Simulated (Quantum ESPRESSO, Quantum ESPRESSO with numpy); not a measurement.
## AgBr: gap against imposed strain, fitted and tested on a withheld row

The database entry behind the starting cell differs from later determinations by our own check (about 0.6 % short of the room-temperature cell), so it need not match the best structure at ambient conditions.

System: AgBr, 1 Ag and 1 Br in the cell. From the study “AgBr under biaxial strain, [001] free”.

Method: DFT LDA, scalar-relativistic, plane waves, GBRV ultrasoft pseudopotentials (Quantum ESPRESSO 7.5). Settings shared by all rows: cutoff 40 Ry, 8×8×8 k-mesh. Under compression the gap changes by -63 meV for each per cent of compression (line through 5 points, worst residual 1 meV). Under tension the gap changes by -58 meV for each per cent of tension (line through 5 points, worst residual 3 meV). The strain splits the valence top: the next level lies 67 meV below it at -0.5 % and 68 meV below it at +0.5 %. Without spin–orbit coupling, spacings that are not well above its splitting, and the hole masses, are not those of the real crystal. Semilocal functionals usually give gaps that are too small, and light masses that are too light along with them. Spin–orbit coupling is left out, which can shift and split bands of the heavier elements.

In-plane strain imposed, axis [001] free.

The table, with one value held back:

| imposed strain | gap (eV) |
| --- | --- |
| -0.02 | 0.2497 |
| -0.015 | 0.2808 |
| -0.01 | 0.3123 |
| -0.005 | 0.3444 |
| 0 | 0.3744 |
| 0.005 | 0.3403 |
| 0.01 | 0.3099 |
| 0.015 | 0.2826 |
| 0.02 | ? |

Choose a law, fit it, and give the withheld gap (imposed strain = 0.02).

**Law.** Strain of this kind splits degenerate edges, and another branch bounds the gap on each side of zero, so two straight lines meet in a kink at x = 0, where x is the imposed strain. In symbols, E_g = c0 + c1 min(x, 0) + c2 max(x, 0), with gap in eV.

**Fit.** Least squares on 8 rows gives c0 = 0.373634, c1 = 6.17427 and c2 = -6.19864.

```
imposed strain  computed      fit  computed − fit
         -0.02    0.2497  0.25015        -0.00045
        -0.015    0.2808  0.28102        -0.00022
         -0.01    0.3123  0.31189         0.00041
        -0.005    0.3444  0.34276         0.00164
             0    0.3744  0.37363         0.00077
         0.005    0.3403  0.34264        -0.00234
          0.01    0.3099  0.31165        -0.00175
         0.015    0.2826  0.28065         0.00195
```

The gap moves by -61.7 meV for each per cent of compression and by -62 meV for each per cent of tension.

**Prediction.** At imposed strain = 0.02 the law predicts 0.24966 eV. The computed value is 0.2584 eV, 0.00874 above the prediction (3.5 % of it). The row lies beyond the fitted rows, so this is an extrapolation. The miss is 6.2 times the rms residual of the fit, 0.00141.

So the prediction fails: the law follows the fitted rows but not this one.

Measured cost of this study's runs, whether or not they are used above (Quantum ESPRESSO's pw.x, LDA, AgBr, 2 atoms, cutoff 40 Ry), all on 4 MPI ranks of Intel Xeon Platinum 8559C (Emerald Rapids), shared host:

| run | k-mesh | dense mesh | runs | wall time |
| --- | --- | --- | --- | --- |
| SCF | 6×6×6 | – | 1 | 2.9 s |
| cell relaxation | 8×8×8 | – | 1 | 15 s |
| SCF | 8×8×8 | – | 20 | 3.8 to 5.4 s each |
| states at fixed density | 12×12×12 | 12×12×12 | 9 | 6.3 to 6.4 s each |
| bands at fixed density | – | – | 18 | 3.7 to 7.3 s each |

Each time is that of one step. Some steps read the files of earlier runs, which need not all be listed here.

[Launcher and loader lines and one remark on files are left out of these logs.]

[Logs are printed without paths, hosts, clocks, repeated set-up lines and the standing remarks that a program may print on its own settings, such as how far it seeks lower states.]

[Hosts, paths, dates, database ids (printed as entryN), source tags and the programs' standing remarks are cut or masked in the printed files.]
